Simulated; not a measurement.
## The hydrogen interstitial H_i (bond centre, by F) in KF (Fm-3m) at charge −1

One charge state (−1) of a hydrogen interstitial in KF (Fm-3m), run in a cell of 54 host atoms with 1 H put in.

Main program and level: unnamed code; plane-wave PAW DFT, PBEsol and r2SCAN; relaxation and single points of a defect supercell at fixed charge in a uniform background.

## (1) The structure

The cell holds 55 atoms: 27 K, 27 F and 1 H. Its edges and angles: a = 11.262 Å, b = 11.262 Å, c = 11.262 Å, α = 60.0°, β = 60.0°, γ = 60.0°. It derives from KF (space group Fm-3m). Nearest the centre at fractional (0.417, 0.583, 0.583): H55 at 0.00 Å, F28 at 1.33 Å, K35 at 1.33 Å, K29 at 2.97 Å, K33 at 2.97 Å, K47 at 2.97 Å, K51 at 2.97 Å, F16 at 2.97 Å. The cell carries charge −1.

Screening for the image-charge correction: ε∞ = 2.02, ε0 = 6.21, from a response run on this crystal (DFPT, PBEsol) at that run's own cell.

The cell's shortest repeat is 11.3 Å.

## (2) Relaxing the atoms, PBEsol

Random displacements of about 0.05 Å break the site symmetry at the start, so that the relaxation can reach a distorted minimum if there is one. Forces are taken at one point at (¼, ¼, ¼). The cell holds 1 electron more than the neutral one, with a uniform background that keeps it neutral on the whole.

File qm1.relax/input.yaml:

```yaml
crystal:
  lattice:
    - [0.0, 7.9632402, 7.9632402]
    - [7.9632402, 0.0, 7.9632402]
    - [7.9632402, 7.9632402, 0.0]
  atoms:
    - { symbol: K, position: [0.0, 0.0, 0.0] }
    - { symbol: F, position: [0.16666667, 0.16666667, 0.16666667] }
    - { symbol: K, position: [0.0, 0.0, 0.33333333] }
    - { symbol: F, position: [0.16666667, 0.16666667, 0.5] }
    - { symbol: K, position: [0.0, 0.0, 0.66666667] }
    - { symbol: F, position: [0.16666667, 0.16666667, 0.83333333] }
    - { symbol: K, position: [0.0, 0.33333333, 0.0] }
    - { symbol: F, position: [0.16666667, 0.5, 0.16666667] }
    - { symbol: K, position: [0.0, 0.33333333, 0.33333333] }
    - { symbol: F, position: [0.16666667, 0.5, 0.5] }
    - { symbol: K, position: [0.0, 0.33333333, 0.66666667] }
    - { symbol: F, position: [0.16666667, 0.5, 0.83333333] }
    - { symbol: K, position: [0.0, 0.66666667, 0.0] }
    - { symbol: F, position: [0.16666667, 0.83333333, 0.16666667] }
    - { symbol: K, position: [0.0, 0.66666667, 0.33333333] }
    - { symbol: F, position: [0.16666667, 0.83333333, 0.5] }
    - { symbol: K, position: [0.0, 0.66666667, 0.66666667] }
    - { symbol: F, position: [0.16666667, 0.83333333, 0.83333333] }
    - { symbol: K, position: [0.33333333, 0.0, 0.0] }
    - { symbol: F, position: [0.5, 0.16666667, 0.16666667] }
    - { symbol: K, position: [0.33333333, 0.0, 0.33333333] }
    - { symbol: F, position: [0.5, 0.16666667, 0.5] }
    - { symbol: K, position: [0.33333333, 0.0, 0.66666667] }
    - { symbol: F, position: [0.5, 0.16666667, 0.83333333] }
    - { symbol: K, position: [0.33333333, 0.33333333, 0.0] }
    - { symbol: F, position: [0.5, 0.5, 0.16666667] }
    - { symbol: K, position: [0.33333333, 0.33333333, 0.33333333] }
    - { symbol: F, position: [0.5, 0.5, 0.5] }
    - { symbol: K, position: [0.33333333, 0.33333333, 0.66666667] }
    - { symbol: F, position: [0.5, 0.5, 0.83333333] }
    - { symbol: K, position: [0.33333333, 0.66666667, 0.0] }
    - { symbol: F, position: [0.5, 0.83333333, 0.16666667] }
    - { symbol: K, position: [0.33333333, 0.66666667, 0.33333333] }
    - { symbol: F, position: [0.5, 0.83333333, 0.5] }
    - { symbol: K, position: [0.33333333, 0.66666667, 0.66666667] }
    - { symbol: F, position: [0.5, 0.83333333, 0.83333333] }
    - { symbol: K, position: [0.66666667, 0.0, 0.0] }
    - { symbol: F, position: [0.83333333, 0.16666667, 0.16666667] }
    - { symbol: K, position: [0.66666667, 0.0, 0.33333333] }
    - { symbol: F, position: [0.83333333, 0.16666667, 0.5] }
    - { symbol: K, position: [0.66666667, 0.0, 0.66666667] }
    - { symbol: F, position: [0.83333333, 0.16666667, 0.83333333] }
    - { symbol: K, position: [0.66666667, 0.33333333, 0.0] }
    - { symbol: F, position: [0.83333333, 0.5, 0.16666667] }
    - { symbol: K, position: [0.66666667, 0.33333333, 0.33333333] }
    - { symbol: F, position: [0.83333333, 0.5, 0.5] }
    - { symbol: K, position: [0.66666667, 0.33333333, 0.66666667] }
    - { symbol: F, position: [0.83333333, 0.5, 0.83333333] }
    - { symbol: K, position: [0.66666667, 0.66666667, 0.0] }
    - { symbol: F, position: [0.83333333, 0.83333333, 0.16666667] }
    - { symbol: K, position: [0.66666667, 0.66666667, 0.33333333] }
    - { symbol: F, position: [0.83333333, 0.83333333, 0.5] }
    - { symbol: K, position: [0.66666667, 0.66666667, 0.66666667] }
    - { symbol: F, position: [0.83333333, 0.83333333, 0.83333333] }
    - { symbol: H, position: [0.416667, 0.583333, 0.583333] }
  host:
    repeats: [3, 3, 3]
    atoms:
      - { symbol: K, position: [0.0, 0.0, 0.0] }
      - { symbol: F, position: [0.5, 0.5, 0.5] }
total_charge: -1
basis:
  ecutwfc: 420
  xc_grid: 2
hamiltonian:
  xc: pbesol
  pseudopotentials: { kind: paw, paw: { folder: soft_1 }, xc_functional: pbe }
kpoints:
  mp_grid: { grid: [1, 1, 1], shift: [0.25, 0.25, 0.25] }
scf:
  occupations: { method: fixed }
  max_iter: 60
output:
  forces: true
  charged_corrections:
    epsilon: 2.02
    static_epsilon: 6.21
    defect_position: [0.416667, 0.583333, 0.583333]
relax:
  f_tol: 0.02
  max_steps: 80
  random_displacement: { amplitude: 0.05, seed: 2664 }
checkpoint:
  write: "../qm1.relax.run"
  compress: false
  write_wavefunctions: true
  write_every: 100000
```

Run with:

```console
$ dft run input.yaml --threads 4 --pin off --max-ram 7536MiB --backend cpu --events-out ev --progress --plain --runs-dir out
```

Numbers of over 12 decimals in the logs are rounded to 6 here.

Output:

```text
[... repeated set-up lines and file paths are left out, and long positions are rounded to six places ...]
Engine: dft, x86_64-unknown-linux-gnu
Pseudopotentials: kind: paw
Pseudopotential: K, paw, valence charge 9, recommended cutoff 420 eV (normal), soft_1/K.paw
Pseudopotential: F, paw, valence charge 7, recommended cutoff 420 eV (normal), soft_1/F.paw
Pseudopotential: H, paw, valence charge 1, recommended cutoff 420 eV (normal), soft_1/H.paw
Functional definition: PBEsol
  exchange = pbesol_x
  correlation = pbesol_c
Crystal: 55 atoms, lattice volume = 1009.949 Å³
Basis set: ecut = 420 eV, 19795 PW (Γ), exchange–correlation on 160×160×160 points (8 copies of the dense FFT grid, shifted against one another)
Bands: 272, of which v1, the nominal top of the filled ones, is band 217 counted from 1 (216 counted from 0)
Symmetry: 1 space group operations
k-points: 1
Non-local potential: K, projectors of the file, l = 0: 3, l = 1: 2, l = 2: 2
Non-local potential: F, projectors of the file, l = 0: 2, l = 1: 2, l = 2: 1
Non-local potential: H, projectors of the file, l = 0: 2, l = 1: 1
PAW form: soft (Blöchl's): semilocal exchange-correlation on the pseudo side does not see the compensation charge
PAW frozen core: K, regenerated for the run's functional, and the local potential with it (the file was generated under x = pbe(κ = 0.804, μ = 0.219515), c = pbe(β = 0.066725))
PAW frozen core: F, regenerated for the run's functional, and the local potential with it (the file was generated under x = pbe(κ = 0.804, μ = 0.219515), c = pbe(β = 0.066725))
PAW one-centre angular grid: K, 110 points (default); XC on 64 Gauss nodes
PAW one-centre angular grid: F, 110 points (default); XC on 64 Gauss nodes
PAW one-centre angular grid: H, 110 points (default); XC on 64 Gauss nodes
Initial density: superposition of atomic densities (chi_scale 0.1, normalization cell, long waves kept (reshape's long-wave potential 0.04 eV rms))
Initial wavefunctions: pseudopotential atomic-orbital guess
Functional: x = pbesol(κ = 0.804, μ = 0.123457), c = pbesol(β = 0.046)
SCF iter   1: F=—  HF=-62714.985709 eV  |F-HF|=—  |Δ(HF+E_count)|=         —  Δρ=2.23e-1  dr2=4.31e2  ethr=3.10e-3  ⟨swp⟩=5.0  Hψ=870  notcnv=0  defer=54
preconditioner: auto → Resta (q_TF=auto, 2.370 Å⁻¹)  ε∞=3.3  [insulator: Δε(μ)=0.909 eV  Ē_g=15.173 eV  n_scr=258 (ndim 8)  ℏωp=22.8 eV  f_vac=0.000  ε∞_Penn≈3.3]
SCF iter   2: F=—  HF=-62634.853548 eV  |F-HF|=—  |Δ(HF+E_count)|=    8.01e1  Δρ=1.13e-1  dr2=7.17e1  ethr=3.10e-3  ⟨swp⟩=5.0  Hψ=795  notcnv=0  defer=52
SCF iter   3: F=—  HF=-62618.112649 eV  |F-HF|=—  |Δ(HF+E_count)|=    1.67e1  Δρ=2.61e-2  dr2=6.14e0  ethr=3.10e-3  ⟨swp⟩=3.0  Hψ=487  notcnv=0  defer=53
SCF iter   4: F=—  HF=-62618.394866 eV  |F-HF|=—  |Δ(HF+E_count)|=   2.82e-1  Δρ=2.35e-2  dr2=8.34e0  ethr=1.41e-3  ⟨swp⟩=4.0  Hψ=760  notcnv=0  defer=53
SCF iter   5: F=—  HF=-62617.428084 eV  |F-HF|=—  |Δ(HF+E_count)|=   9.67e-1  Δρ=7.49e-3  dr2=4.28e-1  ethr=1.41e-3  ⟨swp⟩=3.0  Hψ=488  notcnv=0  defer=53
SCF iter   6: F=—  HF=-62617.516971 eV  |F-HF|=—  |Δ(HF+E_count)|=   8.89e-2  Δρ=4.49e-3  dr2=1.45e-1  ethr=9.87e-5  ⟨swp⟩=3.0  Hψ=568  notcnv=0  defer=53
SCF iter   7: F=—  HF=-62617.513993 eV  |F-HF|=—  |Δ(HF+E_count)|=   2.98e-3  Δρ=1.86e-3  dr2=3.28e-2  ethr=3.35e-5  ⟨swp⟩=3.0  Hψ=498  notcnv=0  defer=53
SCF iter   8: F=—  HF=-62617.512054 eV  |F-HF|=—  |Δ(HF+E_count)|=   1.94e-3  Δρ=5.70e-4  dr2=4.50e-3  ethr=7.57e-6  ⟨swp⟩=2.0  Hψ=374  notcnv=0  defer=53
SCF iter   9: F=—  HF=-62617.514643 eV  |F-HF|=—  |Δ(HF+E_count)|=   2.59e-3  Δρ=1.41e-4  dr2=3.84e-4  ethr=1.04e-6  ⟨swp⟩=2.0  Hψ=414  notcnv=0  defer=53
SCF iter  10: F=—  HF=-62617.514658 eV  |F-HF|=—  |Δ(HF+E_count)|=   1.46e-5  Δρ=5.74e-5  dr2=2.30e-5  ethr=8.85e-8  ⟨swp⟩=2.0  Hψ=387  notcnv=0  defer=53
SCF iter  11: F=-62617.514656 eV  HF=-62617.514662 eV  |F-HF|=6.32e-6  |Δ(HF+E_count)|=   4.29e-6  Δρ=3.68e-5  dr2=9.28e-6  ethr=2.30e-9  ⟨swp⟩=5.0  Hψ=793  notcnv=0
SCF 1 converged in 11 iterations: F = -62617.514656 eV  dr2 = 9.28e-6
  greatest PAW one-centre occupation: 0.988 electrons in one spin orbital (limit 2), on the K atom at site 34 (counted from 0), in its partial waves of l = 0
relax step   1: F+E_penalty+E_count = -62617.51465588 eV  Δ(F+E_penalty+E_count) = +0.000e0 eV  max|allowed force component| = 9.821e0 eV/Å  Δτ_max = 0.0000 Å  (11 SCF iters, dr2 threshold 1.00e-5 eV, accepted)
[... the SCF cycles and remarks between the steps are left out from here to the last step ...]
relax step   2: F+E_penalty+E_count = -62619.49848498 eV  Δ(F+E_penalty+E_count) = -1.984e0 eV  max|allowed force component| = 5.506e0 eV/Å  Δτ_max = 0.1962 Å  (7 SCF iters, dr2 threshold 1.00e-4 eV, accepted)
relax step   3: F+E_penalty+E_count = -62621.00668422 eV  Δ(F+E_penalty+E_count) = -1.508e0 eV  max|allowed force component| = 2.619e0 eV/Å  Δτ_max = 0.1943 Å  (7 SCF iters, dr2 threshold 1.00e-4 eV, accepted)
relax step   4: F+E_penalty+E_count = -62621.78783402 eV  Δ(F+E_penalty+E_count) = -7.811e-1 eV  max|allowed force component| = 2.009e0 eV/Å  Δτ_max = 0.1952 Å  (7 SCF iters, dr2 threshold 1.00e-4 eV, accepted)
relax step   5: F+E_penalty+E_count = -62622.30772620 eV  Δ(F+E_penalty+E_count) = -5.199e-1 eV  max|allowed force component| = 1.535e0 eV/Å  Δτ_max = 0.2000 Å  (6 SCF iters, dr2 threshold 1.00e-4 eV, accepted)
relax step   6: F+E_penalty+E_count = -62622.81202810 eV  Δ(F+E_penalty+E_count) = -5.043e-1 eV  max|allowed force component| = 5.033e-1 eV/Å  Δτ_max = 0.1906 Å  (6 SCF iters, dr2 threshold 1.00e-4 eV, accepted)
relax step   7: F+E_penalty+E_count = -62622.98650720 eV  Δ(F+E_penalty+E_count) = -1.745e-1 eV  max|allowed force component| = 4.647e-1 eV/Å  Δτ_max = 0.1988 Å  (6 SCF iters, dr2 threshold 2.72e-5 eV, accepted)
relax step   8: F+E_penalty+E_count = -62623.07614347 eV  Δ(F+E_penalty+E_count) = -8.964e-2 eV  max|allowed force component| = 6.319e-1 eV/Å  Δτ_max = 0.1932 Å  (6 SCF iters, dr2 threshold 2.32e-5 eV, accepted)
relax step   9: F+E_penalty+E_count = -62623.19104618 eV  Δ(F+E_penalty+E_count) = -1.149e-1 eV  max|allowed force component| = 3.296e-1 eV/Å  Δτ_max = 0.1953 Å  (6 SCF iters, dr2 threshold 1.00e-4 eV, accepted)
relax step  10: F+E_penalty+E_count = -62623.29320280 eV  Δ(F+E_penalty+E_count) = -1.022e-1 eV  max|allowed force component| = 2.098e-1 eV/Å  Δτ_max = 0.1961 Å  (6 SCF iters, dr2 threshold 2.96e-5 eV, accepted)
relax step  11: F+E_penalty+E_count = -62623.38390163 eV  Δ(F+E_penalty+E_count) = -9.070e-2 eV  max|allowed force component| = 1.778e-1 eV/Å  Δτ_max = 0.1952 Å  (6 SCF iters, dr2 threshold 1.20e-5 eV, accepted)
relax step  12: F+E_penalty+E_count = -62623.46703334 eV  Δ(F+E_penalty+E_count) = -8.313e-2 eV  max|allowed force component| = 1.182e-1 eV/Å  Δτ_max = 0.2000 Å  (6 SCF iters, dr2 threshold 1.28e-5 eV, accepted)
relax step  13: F+E_penalty+E_count = -62623.53258900 eV  Δ(F+E_penalty+E_count) = -6.556e-2 eV  max|allowed force component| = 6.618e-2 eV/Å  Δτ_max = 0.2000 Å  (8 SCF iters, dr2 threshold 6.17e-6 eV, accepted)
relax step  14: F+E_penalty+E_count = -62623.55428924 eV  Δ(F+E_penalty+E_count) = -2.170e-2 eV  max|allowed force component| = 6.988e-2 eV/Å  Δτ_max = 0.1950 Å  (8 SCF iters, dr2 threshold 1.37e-6 eV, accepted)
relax step  15: F+E_penalty+E_count = -62623.55713210 eV  Δ(F+E_penalty+E_count) = -2.843e-3 eV  max|allowed force component| = 3.692e-3 eV/Å  Δτ_max = 0.0285 Å  (6 SCF iters, dr2 threshold 1.53e-6 eV, accepted)
iter 1 solved again at ethr=4.22e-11 eV; its pass at ethr=3.10e-3 eV (dr2=1.83e-7 eV) is discarded
SCF iter   1: F=—  HF=-62623.557134 eV  |F-HF|=—  |Δ(HF+E_count)|=         —  Δρ=3.56e-6  dr2=1.83e-7  ethr=4.22e-11  ⟨swp⟩=1.0  Hψ=660  notcnv=0  defer=50
SCF iter   2: F=-62623.557132 eV  HF=-62623.557132 eV  |F-HF|=5.66e-8  |Δ(HF+E_count)|=   1.85e-6  Δρ=2.30e-6  dr2=8.67e-8  ethr=2.30e-11  ⟨swp⟩=1.0  Hψ=715  notcnv=0
SCF 16 converged in 2 iterations: F = -62623.557132 eV  dr2 = 8.67e-8
relax step  16: F+E_penalty+E_count = -62623.55713212 eV  Δ(F+E_penalty+E_count) = -2.296e-8 eV  max|allowed force component| = 3.693e-3 eV/Å  Δτ_max = 0.0000 Å  (2 SCF iters, accepted)
NSCF: frozen V_eff on 1 k-points
the band table was solved once a step of the walk had ended and its energy, with any forces and stress, was formed, with the checks that follow a solve (1175 applications of the Hamiltonian). They found nothing against the state; [...]
SCF converged after 2 iterations
Free energy (F): -62623.557132 eV
Harris-Foulkes:  -62623.557132 eV  (|F-HF|=5.66e-8)
Internal energy: -62623.557132 eV  (E = F + TS)
E sigma→0 (E₀):  -62623.557132 eV
Fermi energy:    5.624634 eV
--- Per-component energies (eV) ---
  E_band       = -3320.561850
  E_kinetic    = 12264.909373
  E_local      = -29891.941804  (includes V_loc(G=0)·N_el)
  E_nonlocal   = 2727.307855
  E_hartree    = 10740.459066
  E_xc         = -5708.871690
  E_vxc        = -7140.971240  (∫ρ·V_xc dr)
  E_paw        = -25918.482127  (= ΣΔE_a)
  E_vpaw       = -2760.801450  (= ΣTr[D̂ρ^β])
  E_aug_tail   = 0.017695  (compensation charges beyond the density's cutoff)
  E_ewald      = -26841.014355
  E_core_change = 4.058855  (= ΣΔE_core)
  E_smearing   = -0.000000  (= −TS)
  E_closure    = -0.000000  (closes the sum)
  E_deformation_potential = -13.085268  (in the stress; not in F)
  Σ components = -62623.557132   (vs F -62623.557132, Δ=0.00e0)
--- Forces (eV/Å), atoms counted from 1 ---
  atom   1  K     -0.00036957     0.00008291     0.00012485
  atom   2  F     -0.00006163     0.00005683    -0.00095376
  [... 9 atoms left out ...]
  atom  12  F     -0.00143449     0.00017544     0.00026597
  [... 15 atoms left out ...]
  atom  28  F      0.00125691    -0.00264512     0.00090192
  atom  29  K      0.00090204     0.00107859    -0.00046304
  atom  30  F      0.00000973     0.00113163     0.00050814
  [... 2 atoms left out ...]
  atom  33  K     -0.00004948    -0.00102160    -0.00014098
  atom  34  F      0.00045211    -0.00045379     0.00068832
  atom  35  K     -0.00128273    -0.00082578    -0.00129658
  [... 11 atoms left out ...]
  atom  47  K     -0.00006287     0.00222401    -0.00184230
  [... 3 atoms left out ...]
  atom  51  K      0.00018493     0.00026663    -0.00070947
  [... 3 atoms left out ...]
  atom  55  H     -0.00098924    -0.00004703     0.00369256
  max |Σ_I F_I| component: 6.39e-5 eV/Å
--- Charged-cell corrections in eV (Makov–Payne, q = -1.000 e, ε = 6.210) ---
  F (periodic)     = -62623.557132  (uncorrected; the corrections below are reported, never added to it)
  E_corr1          = +0.333762  (monopole, q²α_M/2εL)
  F Makov-Payne    = -62623.223370  (F + E_corr1; no measured alignment; for a localised charge, not one spread in a band: unchecked)
  no potential alignment in this run, which stands beside a crystal: run the host's input off dft write-host-input, and read the two finished runs by dft place-levels (neither reads a slab, a wire or a sheet, whose cell leaves a vacuum)
--- Band table (eV) ---
  k-point 0: bands = ["-24.5142", "-24.4814", "-24.4726", "-24.4724", [... 264 left out ...] "12.0210", "12.0742", "12.2546", "12.2549"]
--- Relaxed structure (16 steps of the walk, 16 accepted, 0 SCFs on fresh bases) ---
  F+E_penalty+E_count = -62623.55713212 eV   max|allowed force component| = 3.693e-3 eV/Å
  atoms:
    - { symbol: K, position: [-0.001017, 0.003095, -0.001699] }
    - { symbol: F, position: [0.163361, 0.167423, 0.168236] }
    [... 9 atoms left out ...]
    - { symbol: F, position: [0.124145, 0.517087, 0.845478] }
    [... 15 atoms left out ...]
    - { symbol: F, position: [0.513299, 0.516421, 0.456935] }
    - { symbol: K, position: [0.332595, 0.336369, 0.664653] }
    - { symbol: F, position: [0.512628, 0.517132, 0.845096] }
    [... 2 atoms left out ...]
    - { symbol: K, position: [0.331207, 0.671479, 0.329207] }
    - { symbol: F, position: [0.500326, 0.839900, 0.495700] }
    - { symbol: K, position: [0.332441, 0.669538, 0.665051] }
    [... 11 atoms left out ...]
    - { symbol: K, position: [0.665088, 0.336798, 0.664512] }
    [... 3 atoms left out ...]
    - { symbol: K, position: [0.667707, 0.671715, 0.328965] }
    [... 3 atoms left out ...]
    - { symbol: H, position: [0.415233, 0.419779, 0.748373] }
```

The job ended after 3.6 min (4 threads of Intel Xeon Platinum 8259CL at 2.50GHz (Skylake/Cascade Lake), shared host; peak memory 1.9 GiB).

Step by step:

| step | energy less that of the first step (eV) | largest force component (eV/Å) |
| --- | --- | --- |
| 1 | 0.0000 | 9.8207 |
| 2 | -1.9838 | 5.5057 |
| 3 | -3.4920 | 2.6192 |
| 4 | -4.2732 | 2.0087 |
| 5 | -4.7931 | 1.5354 |
| 6 | -5.2974 | 0.5033 |
| 7 | -5.4719 | 0.4647 |
| 8 | -5.5615 | 0.6320 |
| 9 | -5.6764 | 0.3296 |
| 10 | -5.7785 | 0.2098 |
| 11 | -5.8692 | 0.1778 |
| 12 | -5.9524 | 0.1182 |
| 13 | -6.0179 | 0.0662 |
| 14 | -6.0396 | 0.0699 |
| 15 | -6.0425 | 0.0037 |
| 16 | -6.0425 | 0.0037 |

The atoms that moved most (Å, from the sites as typed, ahead of the random displacement, the mean shift of all atoms taken out):

| atom | dx | dy | dz | length |
| --- | --- | --- | --- | --- |
| H55 | 0.002 | 1.302 | -1.307 | 1.845 |
| F28 | -0.222 | -0.238 | 0.243 | 0.406 |
| F12 | 0.223 | -0.243 | -0.196 | 0.384 |
| F30 | 0.221 | 0.193 | 0.244 | 0.381 |
| F24 | -0.220 | 0.194 | -0.194 | 0.352 |
| F34 | 0.009 | -0.033 | 0.062 | 0.070 |
| F16 | 0.008 | -0.060 | 0.033 | 0.069 |
| F52 | -0.021 | -0.045 | 0.045 | 0.067 |

The largest force component ends at 0.0037 eV/Å, within the tolerance of 0.02 eV/Å. The energy fell by 6.04 eV, counted from the randomly displaced start.

Neighbours of H55 at the end:

| atom | distance (Å) |
| --- | --- |
| K25 | 2.295 |
| K35 | 2.297 |
| K29 | 2.297 |
| K47 | 2.297 |
| F12 | 2.677 |
| F24 | 2.678 |
| F28 | 2.680 |
| F30 | 2.680 |

(Part 1 of 2 ends here.)

[Logs are printed without paths, hosts, clocks, repeated set-up lines and the standing remarks that a program may print on its own settings, such as how far it seeks lower states.]

[Hosts, paths, dates, database ids (printed as entryN), source tags and the programs' standing remarks are cut or masked in the printed files.]

[A defect's name tells the site on which it was built; relaxed atoms can leave that site.]

[For some hosts the program warned that the k-mesh of the response run may be too coarse for force constants and the static dielectric constant; such warnings are not shown here.]
